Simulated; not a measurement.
# SiC (P6_3mc): Sc_Si, q = +1, part 2 of 2

One charge state (+1) of a substitutional impurity in SiC (P6_3mc), run in a cell of 108 host atoms with 1 Si taken out and 1 Sc put in.

Plane-wave PAW DFT, r2SCAN; relaxation and single points of a defect supercell at fixed charge in a uniform background.

So far: Set-up; Relaxation, r2SCAN.

## (3) Single point on the relaxed structure

Level of this step: plane-wave PAW DFT, r2SCAN; single point of a charged defect supercell on the structure relaxed with r2SCAN; PAW set soft_1.

Defect states can disperse in a cell of this size, so the energy is taken again at a 2×2×2 shifted mesh, on the relaxed structure. This run also reports how far each state near the gap is spread, and the spin density at the nuclei.

The sampling is now a 2×2×2 shifted mesh.

Contents of qp1_M2.point/input.yaml:

```yaml
crystal:
  checkpoint: "../qp1_M2.relax.run"
  host: checkpoint
total_charge: 1
basis:
  ecutwfc: 500
  xc_grid: 2
hamiltonian:
  xc: r2scan
  pseudopotentials: { kind: paw, paw: { folder: soft_1 } }
kpoints:
  mp_grid: { grid: [2, 2, 2], shift: [0.5, 0.5, 0.5] }
magnetization:
  spin_polarized: true
  initial_magnetization: 2
  spin_locking: { lock_magnetization: hard }
scf:
  occupations: { method: fermi_dirac, width: 0.01 }
  max_iter: 60
output:
  forces: true
  eigenvalues: true
  charged_corrections:
    epsilon: [7.09, 7.09, 7.35]
    static_epsilon: [10.43, 10.43, 10.95]
    defect_position: [0.666667, 0.666667, 0.499722]
  eigenstates: { localisation: true }
  populations: true
  efg: {}
checkpoint:
  read: "../qp1_M2.relax.run"
  write: "../qp1_M2.point.run"
  compress: false
  write_wavefunctions: false
  write_every: 100000
```

On the command line:

```
> dft run input.yaml --threads 4 --pin off --max-ram 15073MiB --backend cpu --events-out ev --progress --plain --runs-dir out
```

Numbers of over 12 decimals in the logs are rounded to 6 here.

What it wrote:

```text
[...]
crystal.checkpoint: the structure is that of <dir>, a `relax` run, at its step 11: its result, under r2scan at a charge of 1 e; 108 atoms read, 0 with a starting moment; crystal.structure_sha256 for this input is
[...]
Crystal: 108 atoms, lattice volume = 1116.095 Å³
Basis set: ecut = 500 eV, 28399 PW (Γ), exchange–correlation on 144×144×240 points (8 copies of the dense FFT grid, shifted against one another)
Bands: 328, of which v1, the nominal top of the filled ones, is band 219 counted from 1 (218 counted from 0)
Symmetry: 1 space group operations
[...]
k-points: 4 of 8 (time reversal used)
[...]
Stability of the state it starts from, as read at its close in the collinear treatment: not read, because the mixer in use, unlike msr1, does not test its closes by its own steps (another_mixer); its run was given moments
Starting moments: Σ|m| = 2 μB on 108 of 108 sites; this step starts from the density that it was given
[...]
SCF iter  16: F=-49639.900360 eV  HF=-49639.900360 eV  |F-HF|=1.86e-9  |Δ(HF+E_count)|=   1.60e-8  Δρ=5.40e-7 (↑3.91e-7 ↓5.40e-7)  dr2=9.23e-9  dr2_τ=6.71e-11  dr2_m=4.05e-10  M=2.000 μB ∫|m|=2.282 μB  ethr=8.61e-12  ⟨swp⟩=3.5  Hψ=6158  notcnv=0
SCF 1 converged in 16 iterations: F = -49639.900360 eV  dr2 = 9.23e-9
[...]
this state was not tested for a lower state beside it, because the mixer in use, unlike msr1, does not test its closes by its own steps (another_mixer; see scf.mixing.algorithm and scf.lower_state_search)
SCF converged after 16 iterations
Magnetization: 2.0000 μB (220.0000 up, 218.0000 down)
Absolute magnetization: 2.2870 μB (∫|ρ↑−ρ↓|, with the PAW one-centre terms)
[...]
Per-site moments (μB) at R_I (Å): [(5.2699158304151964e-5, 0.775505), (-0.000190726, 0.776044), (-0.000302218, 0.776162), [... 105 left out ...]
Free energy (F): -49639.900360 eV
[...]
Internal energy: -49639.896145 eV  (E = F + TS)
E sigma→0 (E₀):  -49639.898253 eV
Entropy (-TS):   -0.004215 eV (-0.039 meV/atom)
Fermi energy:    9.498898 (↑ 10.728849, ↓ 9.498891) eV
[...]
--- Forces (eV/Å), atoms counted from 1 ---
  atom   1  Si     0.03177054    -0.00971201     0.00771318
  atom   2  Si    -0.04974365     0.03879082     0.04673296
  [... 2 atoms left out ...]
  atom   5  Si    -0.08418148    -0.04611323    -0.05992237
  [... 23 atoms left out ...]
  atom  29  Si     0.07783978     0.04623876    -0.03821367
  [... 23 atoms left out ...]
  atom  53  Si     0.00856091     0.11504785    -0.08358923
  [... 5 atoms left out ...]
  atom  59  C     -0.11488111    -0.13786740     0.00845690
  [... 11 atoms left out ...]
  atom  71  C      0.02090881    -0.01753400     0.03306968
  [... 17 atoms left out ...]
  atom  89  Si    -0.00989816    -0.07043264    -0.04182424
  [... 9 atoms left out ...]
  atom  99  Si    -0.03006562     0.02247920    -0.00227455
  [... 1 atom left out ...]
  atom 101  Sc     0.04642681    -0.00525568     0.03258333
  [... 2 atoms left out ...]
  atom 104  C      0.11285143    -0.07924128     0.10322376
  [... 2 atoms left out ...]
  atom 107  C      0.03210343     0.18328642     0.02582803
  [... 1 atom left out ...]
  max |Σ_I F_I| component: 2.92e-2 eV/Å
--- PAW observables at the nuclei: V_zz in 10²¹ V/m², potentials from the cell's mean, atoms counted from 1 ---
  [... 8 lines on atoms farther from the defect left out ...]
  atom   5  Si V_zz =    -0.695272   η = 0.9716   by run symmetry: allowed
            electrostatic potential = -1361.573744 V   contact ρ = 12850.600818 e/Å³   contact ρ_s (e/Å³): all electrons -0.059589, valence -0.056725
  [... 46 lines on atoms farther from the defect left out ...]
  atom  29  Si V_zz =    -1.059822   η = 0.2219   by run symmetry: allowed
[...]
atom  53  Si V_zz =    -0.746763   η = 0.7467   by run symmetry: allowed
[...]
atom  59  C  V_zz =    -0.654120   η = 0.1690   by run symmetry: allowed
[...]
atom  71  C  V_zz =    +1.222915   η = 0.0524   by run symmetry: allowed
[...]
atom  89  Si V_zz =    -1.082529   η = 0.4605   by run symmetry: allowed
[...]
atom  99  Si V_zz =    -0.595240   η = 0.1729   by run symmetry: allowed
[...]
atom 101  Sc V_zz =    +1.186807   η = 0.2847   by run symmetry: allowed
[...]
atom 104  C  V_zz =    +1.079870   η = 0.0812   by run symmetry: allowed
[...]
atom 107  C  V_zz =    -0.941082   η = 0.1150   by run symmetry: allowed
[...]
F Makov-Payne    = n/a  (the rows are of the electrons' constant alone; dft place-levels tells what screens the charge)
[...]
--- Band table (eV; the first three rows and the last of 8) ---
[...]
[... further k-points left out ...]
--- Löwdin populations: 108 sites ---
  site symbol       q [e]    m [muB]
     0     Si      2.9250    -0.0014
     1     Si      2.9275    -0.0008
  [... 2 atoms left out ...]
     4     Si      2.9461    -0.0040
  [... 23 atoms left out ...]
    28     Si      2.9423    -0.0035
  [... 23 atoms left out ...]
    52     Si      2.9473    -0.0057
  [... 5 atoms left out ...]
    58      C      4.9592     0.1451
  [... 11 atoms left out ...]
    70      C      4.8750     0.4004
  [... 17 atoms left out ...]
    88     Si      2.9421    -0.0054
  [... 9 atoms left out ...]
    98     Si      2.9404    -0.0050
  [... 1 atom left out ...]
   100     Sc      9.9914     0.2433
  [... 2 atoms left out ...]
   103      C      4.8826     0.3830
  [... 2 atoms left out ...]
   106      C      4.9707     0.1035
  [... 1 atom left out ...]
  spilling = 0.009936 (of n_electrons = 438.000000)
```

It took 11 min on 4 threads of Arm Neoverse V1, shared host; peak memory 9.3 GiB; 41 min of CPU time.

Under r2SCAN at a 2×2×2 shifted mesh the largest force component on this structure is 0.28 eV/Å, so it isn't at rest in these settings.

States next to the filling edge at the first k-point, on the run's own zero (eigenstates.tsv). The participation number counts the atoms that a state is spread over, of 108; bands count from 0.

```tsv
spin	band	energy (eV)	occupation	participation	largest share on	share
down	212	8.813	1.00	71.7	C59	0.03
down	213	8.899	1.00	73.8	C107	0.03
down	214	9.007	1.00	73.5	C107	0.03
down	215	9.043	1.00	66.3	C59	0.04
down	216	9.143	1.00	36.4	C107	0.10
down	217	9.199	1.00	59.1	C107	0.06
down	218	9.616	0.00	12.6	C104	0.20
down	219	9.791	0.00	9.5	C71	0.24
down	220	12.225	0.00	58.4	Sc101	0.08
down	221	12.293	0.00	86.0	Sc101	0.05
down	222	12.540	0.00	56.7	Sc101	0.09
up	214	8.875	1.00	65.8	C59	0.05
up	215	8.936	1.00	46.5	C107	0.08
up	216	9.033	1.00	65.3	C107	0.04
up	217	9.056	1.00	45.4	C107	0.08
up	218	9.122	1.00	38.3	C59	0.08
up	219	9.222	1.00	75.2	C104	0.03
up	220	12.187	0.00	48.7	Sc101	0.10
up	221	12.265	0.00	79.1	Sc101	0.06
up	222	12.507	0.00	40.4	Sc101	0.13
up	223	12.526	0.00	62.0	Sc101	0.08
up	224	12.726	0.00	60.6	Sc101	0.09
```

Löwdin populations of the atoms near the centre, and their excess over far atoms of the same element, which can also hold differences between inequivalent host sites (the log counts sites from 0):

```tsv
atom	distance from the centre (Å)	electrons	excess
Sc101	0.11	9.991	-
C107	2.03	4.971	-0.001
C59	2.05	4.959	-0.012
C71	2.18	4.875	-0.096
C104	2.21	4.883	-0.089
Si29	3.07	2.942	0.008
Si89	3.08	2.942	0.008
Si5	3.09	2.946	0.012
```

The largest moments in the atoms' spheres: C71 0.24, C104 0.23, Sc101 0.15, C59 0.09, C47 0.07, C107 0.06 μB.

Isotropic hyperfine couplings from the contact spin densities (Fermi contact term with core polarisation, no dipolar part), the largest:

```tsv
atom	isotope	distance from the centre (Å)	contact spin density (e/Å³)	A (MHz)
Sc101	45Sc	0.11	0.416	33.5
C71	13C	2.18	0.298	24.8
C104	13C	2.21	0.268	22.3
Si65	29Si	3.14	-0.178	11.7
Si77	29Si	3.14	-0.175	11.5
Si63	29Si	3.14	-0.157	10.3
Si98	29Si	3.15	-0.150	9.9
Si50	29Si	3.15	-0.149	9.8
Si62	29Si	3.17	-0.147	9.7
C59	13C	2.05	0.0791	6.6
```

From the caveats of place-levels on the r2SCAN run of this state at a 2×2×2 shifted mesh, each cut to its opening words:

- charge +1 (2 μB): it parts from the run at its places by a charge that spreads by about 1.7 Å along one vector (1.4 Å or more is wide), by its potential at epsilon [7.09, 7.09, [...]
- charge +1 (2 μB): a band-filling correction moves a carrier to the host's band edge, which changes its energy by -0.073 eV
- charge +1 (2 μB): the host's ions (past the first shell or, of a walk that freed a part, those that it held) aren't shown at rest: they stand up to 0.074 Å off their sites, 1.94 [...]
- charge +1 (2 μB): flagged: stability check not made

## (4) Results

| Item | Value |
| --- | --- |
| charge | +1 |
| total moment | 2.00 μB, locked in the input |
| energy gained in the first finished relaxation of this state as set up | 5.70 eV, from the randomly displaced start |
| largest displacement from the ideal sites | 0.30 Å |
| neighbours of Sc101 | C 2.11, C 2.11, C 2.13, C 2.13, Si 3.06, Si 3.06, Si 3.07, Si 3.09, Si 3.11, Si 3.11 Å |
| move of Sc101 off its site | 0.11 Å |
| states at the filling edge | filled in part |
| largest moment in an atom's sphere | 0.24 μB on C71; 1 other comes within a tenth of that |

**Reading.** At charge +1 the cell relaxes by 5.70 eV from its start (a figure that depends in part on that start) in its first finished relaxation; after the last one (r2SCAN) atoms stand up to 0.30 Å from the ideal sites. place-levels (r2SCAN) holds charge +1 at 2 μB (lowest) and 0 μB (0.12 eV over the lowest), and puts (+1/0) at -0.11 eV (with band filling) above the valence top, with a gap of 2.37 eV. The energy fell by 5.699 eV from the randomly displaced start; against the sites as typed, C104 ends farthest off, by 0.30 Å, once the mean shift is taken out. Against a neutral run at the same places, place-levels reads the difference in charge as wide (1.65 Å where it is widest against the cell, wide from 1.39 Å); the carrier so read can be that of either run. Under r2SCAN at a 2×2×2 shifted mesh, some levels at the filling edge are filled in part, under a smearing of 0.01 eV. Under r2SCAN at a 2×2×2 shifted mesh, the place-levels run that reads this state adds a band-filling term of -0.07 eV, which it does where it finds carriers beyond a band edge of the host. Under r2SCAN the spin or a carrier reads as spread out; as far as it is, those hyperfine couplings shrink as the cell grows and aren't those of a centre alone. What this leaves open: r2SCAN makes the gap too small and tends to spread out bound carriers; force components of up to 0.28 eV/Å remain in a run at the final settings.

[Logs are printed without paths, hosts, clocks, repeated set-up lines and the standing remarks that a program may print on its own settings, such as how far it seeks lower states.]

[Hosts, paths, dates, database ids (printed as entryN), source tags and the programs' standing remarks are cut or masked in the printed files.]

[A defect's name tells the site on which it was built; relaxed atoms can leave that site.]

[For some hosts the program warned that the k-mesh of the response run may be too coarse for force constants and the static dielectric constant; such warnings are not shown here.]
